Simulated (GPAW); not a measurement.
**O K-edge XANES of VInO4 (Cmcm)**

How does the O K edge of VInO4 (Cmcm) move when the bonds are compressed or stretched?

Program: GPAW 26.7.0. Level of theory: X-ray absorption from dipole matrix elements to empty bands, plane-wave PAW LDA+U. Results are calculated unless marked as measured.

### 1. Set-up

The structure is orthorhombic, space group Cmcm (No. 63). Conventional cell: a = 5.765 Å, b = 8.542 Å, c = 6.592 Å, α = 90.00°, β = 90.00°, γ = 90.00°. In has 6 O at 2.16 Å nearest. Nearest to V lie 4 O at 1.67 to 1.79 Å. Nearest to O lie 1 V at 1.79 Å and 2 In at 2.16 Å. Nearest to O lie 1 V at 1.67 Å and 1 In at 2.16 Å. Farther neighbours and most contacts between anions are not listed.

Structure file:

```
In V O
1.0
     2.88250   -4.27100    0.00000
     2.88250    4.27100    0.00000
     0.00000    0.00000    6.59200
In V O
2 2 8
Direct
  0.00000 0.00000 0.50000
  0.00000 0.00000 0.00000
  0.36258 0.63742 0.75000
  0.63742 0.36258 0.25000
  0.26200 0.21940 0.25000
  0.73800 0.78060 0.75000
  0.21940 0.26200 0.75000
  0.78060 0.73800 0.25000
  0.74970 0.25030 0.45660
  0.25030 0.74970 0.95660
  0.25030 0.74970 0.54340
  0.74970 0.25030 0.04340
```

### 2. The field without a hole

The ground state comes first: it tells whether the system has a gap, which decides how the excited electron is treated.

scf.py reads:

```python
import numpy as np
from ase import Atoms
from ase.parallel import parprint, paropen
from gpaw import GPAW, PW, FermiDirac, Mixer, MixerDif, setup_paths
from gpaw.test import gen
setup_paths.insert(0, '.')
gen('O', name='nch1s', xcname='LDA', corehole=(1, 0, 0), write_xml=True)
from gpaw.mpi import world
world.barrier()

atoms = Atoms('In2V2O8',
    cell=[[2.8825, -4.271, 0],
     [2.8825, 4.271, 0],
     [0, 0, 6.592]],
    scaled_positions=[[0, 0, 0.5],
     [0, 0, 0],
     [0.36258, 0.63742, 0.75],
     [0.63742, 0.36258, 0.25],
     [0.262, 0.2194, 0.25],
     [0.738, 0.7806, 0.75],
     [0.2194, 0.262, 0.75],
     [0.7806, 0.738, 0.25],
     [0.7497, 0.2503, 0.4566],
     [0.2503, 0.7497, 0.9566],
     [0.2503, 0.7497, 0.5434],
     [0.7497, 0.2503, 0.0434]],
    magmoms=[0.0, 0.0, 2.0, -2.0, 0.0, 0.0, 0.0, 0.0, 0.0, 0.0, 0.0, 0.0],
    pbc=True)
atoms.calc = calc = GPAW(legacy_gpaw=True, mode=PW(500, force_complex_dtype=True), xc='LDA', setups={'V': ':d,4', 4: 'nch1s'},
    kpts={'size': (3, 3, 2), 'gamma': True}, occupations=FermiDirac(0.05),
    charge=0, mixer=MixerDif(0.05, 8, 50), maxiter=150,
    convergence={'density': 0.0001, 'eigenstates': 1e-6}, txt='scf.txt')
energy = atoms.get_potential_energy() + calc.get_reference_energy()
ef = calc.get_fermi_level()
out = dict(energy=energy, fermi=ef, forces=atoms.get_forces().tolist(), magmoms=atoms.get_magnetic_moments().tolist())
parprint(f'all-electron energy {energy:.4f} eV, Fermi level {ef:.4f} eV')
ev = np.array([[calc.get_eigenvalues(k, s) for k in range(len(calc.get_ibz_k_points()))] for s in range(calc.get_number_of_spins())])
out['homo'], out['lumo'], out['counts'] = ev[ev < ef].max(), ev[ev > ef].min(), sorted(set((ev < ef).sum((0, 2)).tolist()))
out['filled'] = (ev[:, 0] < ef).sum(1).tolist()
import json
with paropen('out.json', 'w') as f:
    json.dump(out, f)
```

Run with:

```bash
$ OMP_NUM_THREADS=1 mpirun -n 4 gpaw python scf.py
```

Numbers of over 12 decimals in the logs are rounded to 6 here.

Output:

```text
Input parameters:
  convergence: {density: 0.0001,
                eigenstates: 1e-06}
  kpts: {gamma: True,
         size: (3, 3, 2)}
  maxiter: 150
  mixer: {backend: pulay,
          beta: 0.05,
          method: difference,
          nmaxold: 8,
          weight: 50}
  mode: {ecut: 500.0,
         force_complex_dtype: True,
         name: pw}
  occupations: {fixmagmom: False,
                name: fermi-dirac,
                width: 0.05}
  setups: {4: nch1s,
           V: :d,4}

Initialize ...

[... PAW data sets ...]

Reference energy: -387427.049059  # eV

Spin-polarized calculation.
Initial magnetic moment: 0.000000

[... convergence settings ...]
Symmetries present (total): 1
  [... symmetry matrices ...]

18 k-points: 3 x 3 x 2 Monkhorst-Pack grid + [0.000000,0.000000,1/4]
10 k-points in the irreducible part of the Brillouin zone
       k-points in crystal coordinates                weights
   0:     0.00000000    0.00000000    0.00000000          1/18
   1:     0.00000000    0.00000000    0.50000000          1/18
   2:     0.00000000    0.33333333    0.00000000          2/18
   3:     0.00000000    0.33333333    0.50000000          2/18
   4:     0.33333333   -0.33333333    0.00000000          2/18
   5:     0.33333333   -0.33333333    0.50000000          2/18
   6:     0.33333333    0.00000000    0.00000000          2/18
   7:     0.33333333    0.00000000    0.50000000          2/18
   8:     0.33333333    0.33333333    0.00000000          2/18
   9:     0.33333333    0.33333333    0.50000000          2/18

Wave functions: Plane wave expansion
  Cutoff energy: 500.000 eV
  Number of coefficients (min, max): 4094, 4145
  Pulay-stress correction: 0.000000 eV/Ang^3 (de/decut=0.000000)
  Using FFTW library
  Wavefunction extrapolation:
    Improved wavefunction reuse through dual PAW basis

Occupation numbers: Fermi-Dirac:
  width: 0.0500  # eV

Eigensolver
   Davidson(niter=2)

Densities:
  Coarse grid: 27*27*35 grid
  Fine grid: 54*54*70 grid
  Total Charge: 0.000000

Density mixing:
  Method: difference
  Backend: pulay
  Linear mixing parameter: 0.05
  old densities: 8
  Width of damping distribution: 1.1
  Damping of long wavelength oscillations: 50

[... Hamiltonian set-up ...]
Number of atoms: 12
Number of atomic orbitals: 76
Number of bands in calculation: 64
Number of valence electrons: 100
Bands to converge: occupied

... initialized

Initializing position-dependent things.

Density initialized from atomic densities
Creating initial wave functions:
  64 bands from LCAO basis set

                 O

                V
            O    O  O

         In
              O
            O      O
               V
         In
              O

Atomic positions and initial magnetic moments

Positions:
   0 In     0.000000    0.000000    3.296000    ( 0.0000,  0.0000,  0.0000)
   1 In     0.000000    0.000000    0.000000    ( 0.0000,  0.0000,  0.0000)
   2 V      2.882500    1.173842    4.944000    ( 0.0000,  0.0000,  2.0000)
   3 V      2.882500   -1.173842    1.648000    ( 0.0000,  0.0000, -2.0000)
   4 O      1.387636   -0.181945    1.648000    ( 0.0000,  0.0000,  0.0000)
   5 O      4.377364    0.181945    4.944000    ( 0.0000,  0.0000,  0.0000)
   6 O      1.387636    0.181945    4.944000    ( 0.0000,  0.0000,  0.0000)
   7 O      4.377364   -0.181945    1.648000    ( 0.0000,  0.0000,  0.0000)
   8 O      2.882500   -2.132937    3.009907    ( 0.0000,  0.0000,  0.0000)
   9 O      2.882500    2.132937    6.305907    ( 0.0000,  0.0000,  0.0000)
  10 O      2.882500    2.132937    3.582093    ( 0.0000,  0.0000,  0.0000)
  11 O      2.882500   -2.132937    0.286093    ( 0.0000,  0.0000,  0.0000)

Unit cell:
           periodic     x           y           z      points  spacing
  1. axis:    yes    2.882500   -4.271000    0.000000    27     0.1770
[...]
iter:  13   -86.248200c  -3.19  -2.44    +0.0000
iter:  14   -86.245465c  -3.71  -2.91    +0.0000
iter:  15   -86.245395c  -4.66  -3.12    +0.0000
iter:  16   -86.245569c  -4.26  -3.06    +0.0000
iter:  17   -86.246960c  -4.01  -2.95    +0.0000
iter:  18   -86.244233c  -4.05  -2.89    +0.0000
iter:  19   -86.245306c  -3.85  -3.28    +0.0000
iter:  20   -86.244416c  -4.42  -3.04    +0.0000
iter:  21   -86.244484c  -5.08  -3.76    +0.0000
iter:  22   -86.244528c  -4.89  -3.67    +0.0000
iter:  23   -86.244519c  -6.34c -3.66    +0.0000
iter:  24   -86.244484c  -5.90  -3.76    +0.0000
iter:  25   -86.244484c  -6.93c -4.58c   +0.0000

Converged after 25 iterations.

Dipole moment: (-0.000000, -0.000000, -0.000000) |e|*Ang

Total magnetic moment: (0.000000, 0.000000, 0.000000)
Local magnetic moments:
   0 In ( 0.000000,  0.000000, -0.000000)
   1 In ( 0.000000,  0.000000,  0.000000)
   2 V  ( 0.000000,  0.000000,  0.000004)
   3 V  ( 0.000000,  0.000000, -0.000004)
   4 O  ( 0.000000,  0.000000,  0.000000)
   5 O  ( 0.000000,  0.000000, -0.000000)
   6 O  ( 0.000000,  0.000000, -0.000000)
   7 O  ( 0.000000,  0.000000,  0.000000)
   8 O  ( 0.000000,  0.000000,  0.000001)
   9 O  ( 0.000000,  0.000000, -0.000001)
  10 O  ( 0.000000,  0.000000, -0.000001)
  11 O  ( 0.000000,  0.000000,  0.000001)

Energy contributions relative to reference atoms: (reference = -387427.049059)

Kinetic:        +78.609988
Potential:      -86.391136
External:        +0.000000
XC:             -78.277758
Entropy (-ST):   -0.000000
Local:           -0.185579
SIC:             +0.000000
--------------------------
Free energy:    -86.244484
Extrapolated:   -86.244484

Spin contamination: 0.000008 electrons
Showing only first 2 kpts
                      Up                     Down
 Kpt  Band  Eigenvalues  Occupancy  Eigenvalues  Occupancy
  0    48      2.00957    1.00000      2.00957    1.00000
  0    49      2.21634    1.00000      2.21634    1.00000
  0    50      5.84708    0.00000      5.84708    0.00000
  0    51      5.92804    0.00000      5.92804    0.00000

  1    48      2.07826    1.00000      2.07826    1.00000
  1    49      2.07828    1.00000      2.07828    1.00000
  1    50      6.08680    0.00000      6.08680    0.00000
  1    51      6.08681    0.00000      6.08681    0.00000

Fermi level: 3.53363

Gap: 3.248 eV
Transition (v -> c):
  (s=1, k=0, n=49, [0.00, 0.00, 0.00]) -> (s=1, k=8, n=50, [0.33, 0.33, 0.00])
Direct/indirect transitions are different
Direct gap: 3.384 eV
Transition at: (s=1->0, k=4, n=49, [0.33, -0.33, 0.00])

Forces in eV/Ang:
  0 In   -0.00000   -0.00000    0.00000
  1 In   -0.00000   -0.00000   -0.00000
  2 V     0.00000    0.34052   -0.00026
  3 V     0.00000   -0.34052    0.00026
  4 O     0.27004   -0.33752    0.00743
  5 O    -0.27004    0.33752   -0.00743
  6 O     0.27004    0.33752   -0.00743
  7 O    -0.27004   -0.33752    0.00743
  8 O     0.00000    0.15835   -0.57957
  9 O     0.00000   -0.15819   -0.58701
 10 O    -0.00000   -0.15835    0.57957
 11 O     0.00000    0.15819    0.58701
Scalar-relativistic atomic LDA calculation for O (Oxygen, Z=8)
Core hole in 1s state (1s occupation: 2.0)
300 radial gridpoints.
|------------------------------------------------|
|------------------------------------------------|
[... the atom generator's iteration count ...]

Energy contributions:
-------------------------
Kinetic:      +74.266897
XC:            -7.772280
Potential:   -141.018865
-------------------------
Total:        -74.524248

state      eigenvalue         ekin         rmax
-----------------------------------------------
1s^2.0 :   -18.772897    28.821965        0.130
2s^2.0 :    -0.872866     3.204810        0.874
2p^4.0 :    -0.337925     2.553337        0.813
-----------------------------------------------
(units: Bohr and Hartree)

Generating PAW setup
Kinetic energy of the core from tauc = 57.689706
Cutoffs:
rc(s)=1.300
rc(p)=1.130
rc(d)=1.170
rc(vbar)=1.300
rc(comp)=1.260
rc(nct)=1.300

Kinetic energy of the core states: 57.643930
Charge: 0.0
Core electrons: 2.0
Valence electrons: 6.0
Pseudo-core charge: 0.000776
Shape function alpha=6.299
Pseudo-electron charge 5.666261
state    eigenvalue         norm
--------------------------------
2s(2) :    -0.872866     1.079797
*s    :     0.127134
2p(4) :    -0.337925     0.876472
*p    :     0.662075
*d    :     0.000000
--------------------------------

Diagonalizing with gridspacing h=0.050

state   all-electron     PAW
-------------------------------
2s:      -0.872866    -0.873954
2p:      -0.337925    -0.341740
*d:                    0.050276
*f:                    0.077289
-------------------------------
all-electron energy -387513.2935 eV, Fermi level 3.5336 eV
```

The job ended after 56 s (4 MPI ranks of Arm Neoverse V2, shared host; peak memory 0.29 GiB).

The mesh shows a gap of 3.25 eV, so the hole is first treated in a charged cell, without the excited electron.

### 3. Reference energy of the cell

The photon energy needs a difference of total energies, so the cell and mesh of the coming hole run are first run without a hole.

Edit scf.py of step 2 so:

```diff
@@ -29,3 +29,3 @@
 atoms.calc = calc = GPAW(legacy_gpaw=True, mode=PW(500, force_complex_dtype=True), xc='LDA', setups={'V': ':d,4', 4: 'nch1s'},
-    kpts={'size': (3, 3, 2), 'gamma': True}, occupations=FermiDirac(0.05),
+    kpts={'size': (3, 3, 3), 'gamma': True}, occupations=FermiDirac(0.02),
     charge=0, mixer=MixerDif(0.05, 8, 50), maxiter=150,
```

Output:

```text
Input parameters:
  convergence: {density: 0.0001,
                eigenstates: 1e-06}
  kpts: {gamma: True,
         size: (3, 3, 3)}
  maxiter: 150
  mixer: {backend: pulay,
          beta: 0.05,
          method: difference,
          nmaxold: 8,
          weight: 50}
  mode: {ecut: 500.0,
         force_complex_dtype: True,
         name: pw}
  occupations: {fixmagmom: False,
                name: fermi-dirac,
[...]
2s(2) :    -0.872866     1.079797
*s    :     0.127134
2p(4) :    -0.337925     0.876472
*p    :     0.662075
*d    :     0.000000
--------------------------------

Diagonalizing with gridspacing h=0.050

state   all-electron     PAW
-------------------------------
2s:      -0.872866    -0.873954
2p:      -0.337925    -0.341740
*d:                    0.050276
*f:                    0.077289
-------------------------------
all-electron energy -387513.2895 eV, Fermi level 2.8564 eV
[key lines of the parts left out:]
Converged after 25 iterations.
Dipole moment: (-0.000000, -0.000000, 0.000000) |e|*Ang
Free energy:    -86.240490
Fermi level: 2.85642
```

Wall time 80 s (4 MPI ranks); peak memory 0.36 GiB; 5.3 min of CPU time.

Reference energy: -387513.290 eV with the cores included.

[end of part 1 of 3]

[Banner, clock and machine lines of the logs are left out without a mark of their own.]

[Logs are printed without paths, hosts, clocks, repeated set-up lines and the standing remarks that a program may print on its own settings, such as how far it seeks lower states.]

[Hosts, paths, dates, database ids (printed as entryN), source tags and the programs' standing remarks are cut or masked in the printed files.]

[Lists of maxima count a maximum above −3 eV only where it reaches 4 % of the highest in the window and stands out from its surroundings by 2 % of it (1.5 % where it reaches 55 %); shoulders and weaker maxima are passed over, and of the rest the first, up to two pre-edge ones and the few strongest are named.]
